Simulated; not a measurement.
## G0W0 on several functionals: InS (Pnnm)

Aim: G0W0 for InS (Pnnm) on several starting functionals, at one mesh, band count and screening cutoff.

Method: G0W0 on several functionals, plane waves, PAW.

Most raw output is cut from this account.

The database entry behind the starting cell differs from later determinations by our own check (old, unrefined inner coordinates), so it need not match the best structure at ambient conditions.

In doubt: masses and optical values from hybrid runs of this build are listed as unsure (steps 3, 4), which bears on the screening that GW takes from such a start.

## Step 1: The structure

It takes space group Pnnm (No. 58, orthorhombic). The conventional cell has a = 4.443 Å, b = 10.642 Å, c = 3.940 Å, α = 90.00°, β = 90.00°, γ = 90.00°. Nearest to In lie 3 S at 2.56 to 2.58 Å and 1 In at 2.80 Å. S has 3 In at 2.56 to 2.58 Å nearest. Farther neighbours and most contacts between anions are not listed.

The cell and positions come from the Crystallography Open Database and are kept as given unless a step says otherwise. The default PAW set here is soft_2. Its files were made with PBE.

## Step 2: G0W0 on LDA

G0W0 replaces the xc potential by the self-energy, built once from these orbitals. Only a window of levels is corrected, while the sums run over the empty bands that the input names.

This step: G0W0 on LDA, plane waves, PAW.

Input file input.yaml:

```yaml
crystal:
  lattice:
    - [4.443, 0.0, 0.0]
    - [0.0, 10.642, 0.0]
    - [0.0, 0.0, 3.94]
  atoms:
    - { symbol: In, position: [0.125, 0.121, 0.0] }
    - { symbol: In, position: [0.875, 0.879, 0.0] }
    - { symbol: In, position: [0.625, 0.379, 0.5] }
    - { symbol: In, position: [0.375, 0.621, 0.5] }
    - { symbol: S, position: [0.995, 0.355, 0.0] }
    - { symbol: S, position: [0.005, 0.645, 0.0] }
    - { symbol: S, position: [0.495, 0.145, 0.5] }
    - { symbol: S, position: [0.505, 0.855, 0.5] }
kpoints:
  mp_grid: { grid: [4, 2, 4] }
hamiltonian:
  xc: lda
scf:
  occupations: { method: fixed }
gw:
  n_empty_bands: 1021
  ecut_chi: 180.0
  qp_bands: [v2, c2]
  qp_kpoints: band_edges
  screening: { model: contour_deformation }
```

Run with:

```
$ dft run input.yaml --threads 3 --pin off --max-ram 92160MiB --backend cuda --events-out ev --progress --plain --runs-dir out --devices 1 --max-vram 13GiB  # rebuilt from the run's record
```

Run time: 59 s. Hardware: 1 × NVIDIA H100 80GB HBM3 (shared by 6 runs) with 3 threads of AMD EPYC 7R13 (Zen 3), shared host; peak memory 5 GiB; 1.7 min of CPU time.

This step gave:

```yaml
bands_summed: 1059
rpa_eps_infinity_on_this_mesh_eigenvalues: 9.066, 9.348, 16.19
plane_waves_in_the_screening_matrix: 1043
q_points_in_the_mesh: 32
g0w0_gap_on_the_mesh: 1.677 eV
k_of_the_valence_top: -0.5, -0.5, 0
k_of_the_conduction_bottom: 0, -0.5, 0
starting_gap_on_the_mesh: 1.026 eV
z_at_the_valence_top: 0.7492
z_at_the_conduction_bottom: 0.7611
least_direct_g0w0_gap_on_the_computed_points: 2.507 eV
```

The gap on the mesh goes from 1.03 eV to 1.68 eV, a correction of +0.65 eV, though a band edge has moved to another state.

## Step 3: G0W0 on HSE06

One-shot GW remembers its start. Another functional's orbitals and levels show by how much.

This step: G0W0 on HSE06, plane waves, PAW.

input.yaml, as its differences from that of step 2:

```diff
@@ -17,3 +17,3 @@
 hamiltonian:
-  xc: lda
+  xc: hse06
 scf:
```

The job ended after 4.4 min (1 × NVIDIA H100 80GB HBM3 (shared by 6 runs) with 3 threads; peak memory 5.4 GiB).

Numbers from this step:

- bands summed: 1059
- RPA ε∞ on this mesh (eigenvalues): 6.485, 6.686, 9.681
- plane waves in the screening matrix: 1043
- q-points in the mesh: 32
- G0W0 gap on the mesh: 2.105 eV
- k of the valence top: -0.5, -0.5, 0
- k of the conduction bottom: 0, -0.5, 0
- starting gap on the mesh: 1.845 eV
- Z at the valence top: 0.7829
- Z at the conduction bottom: 0.7961
- least direct G0W0 gap on the computed points: 2.930 eV

Against the run with 4×2×4 mesh, 1021 empty bands, screening to 180 eV on LDA, the gap moves by +0.43 eV, while the start moved by +0.82 eV.

## Step 4: G0W0 on PBE0

This step: G0W0 on PBE0, plane waves, PAW.

input.yaml, as its differences from that of step 3:

```diff
@@ -17,3 +17,3 @@
 hamiltonian:
-  xc: hse06
+  xc: pbe0
 scf:
```

Elapsed: 4.8 min, on 1 × NVIDIA H100 80GB HBM3 (shared by 6 runs) with 3 threads; peak memory 5.1 GiB; 6.3 min of CPU time.

This step gave:

| Item | Value |
| --- | --- |
| bands summed | 1059 |
| RPA ε∞ on this mesh (eigenvalues) | 5.797, 5.988, 8.238 |
| plane waves in the screening matrix | 1043 |
| G0W0 gap on the mesh | 2.262 eV |
| k of the valence top | -0.5, -0.5, 0 |
| k of the conduction bottom | 0, -0.5, 0 |
| starting gap on the mesh | 2.485 eV |
| least direct G0W0 gap on the computed points | 3.104 eV |

Against the run with 4×2×4 mesh, 1021 empty bands, screening to 180 eV on HSE06, the gap moves by +0.16 eV, while the start moved by +0.64 eV.

## Step 5: The starts together

All on the 4×2×4 mesh with 1021 empty bands and screening to 180 eV. Times are wall times on 1 × NVIDIA H100 80GB HBM3 (shared by 6 runs) with 3 threads of AMD EPYC 7R13 (Zen 3), shared host, good to a factor of about two.

```
start  starting gap (eV)  shift (eV)  G0W0 gap (eV)  RPA ε∞ (harmonic mean)  Z (valence, conduction)     time
  LDA               1.03       +0.65           1.68                   10.75               0.75, 0.76     59 s
HSE06               1.84       +0.26           2.11                    7.37               0.78, 0.80  4.4 min
 PBE0               2.48       −0.22           2.26                    6.51               0.80, 0.81  4.8 min
```

The parts of the quasiparticle energy at the two band edges (eV; QP = start + Σx + Σc − Vxc):

```
  run               edge  start      Σx     Σc     Vxc     Z    QP
  LDA        valence top   7.33  -16.80   0.98  -15.43  0.75  6.94
  LDA  conduction bottom   8.41  -11.49  -3.31  -15.00  0.76  8.62
HSE06        valence top   7.22  -16.76   1.00  -15.41  0.78  6.87
HSE06  conduction bottom   9.07  -10.53  -3.44  -13.89  0.80  8.98
 PBE0        valence top   6.88  -16.79   0.94  -15.76  0.80  6.78
 PBE0  conduction bottom   9.37  -10.46  -3.41  -13.55  0.81  9.05
```

For a hybrid start, Vxc holds its share of exact exchange. Where G0W0 reorders the edges (LDA), the two states listed lie further apart at the start than the starting gap.

## Step 6: Outcome

| Quantity | Value |
| --- | --- |
| G0W0@LDA | 1.68 eV (start 1.03 eV) |
| G0W0@HSE06 | 2.11 eV (start 1.84 eV) |
| G0W0@PBE0 | 2.26 eV (start 2.48 eV) |
| known limits | not at the basis limit; no spin-orbit coupling; coarse k mesh |

**Reading.** The starting gaps span 1.46 eV and the G0W0 gaps 0.58 eV. Between LDA and PBE0, 0.58 eV of the 1.46 eV survives, 40 %. PBE0 screens less than LDA (ε∞ 6.51 against 10.75). Of the 0.58 eV by which its G0W0 gap is higher, the correlation part gives −0.06 eV, and exchange with the one-particle terms, which follow the orbitals, +0.64 eV. On PBE0 the correction is negative: that start lies above its own G0W0 value. The smallest correction, −0.22 eV, is on PBE0, the start nearest to reproducing itself, though another is as near within the errors. Bands and cutoff are finite, so the gap is not at the basis limit. The miss can reach some tenths of an eV and take either sign; the mesh is an error of its own. The 4×2×4 mesh is coarse for this cell (its supercell is 16 Å along the shortest edge). The RPA ε∞ on it, from the LDA start, is 9.07, 9.35 and 16.19; such meshes misread the long-range screening, most where the gap is narrow. The program warns that the mesh is coarse for exact exchange, which bears on the hybrid start's gap. The many-body steps are scalar-relativistic: spin-orbit coupling is not in them.

[Paths, hosts, dates, memory and timing lines, banners, echoed tables and standing remarks are left out of the program output.]

[Logs are printed without paths, hosts, clocks, repeated set-up lines and the standing remarks that a program may print on its own settings, such as how far it seeks lower states.]

[Runs of the session that timed out or met a known fault of the program may be left out.]

[Cells called generated may have been cut or substituted from an entry of the Crystallography Open Database or the Materials Project.]

[Hosts, paths, dates, database ids (printed as entryN), source tags and the programs' standing remarks are cut or masked in the printed files.]
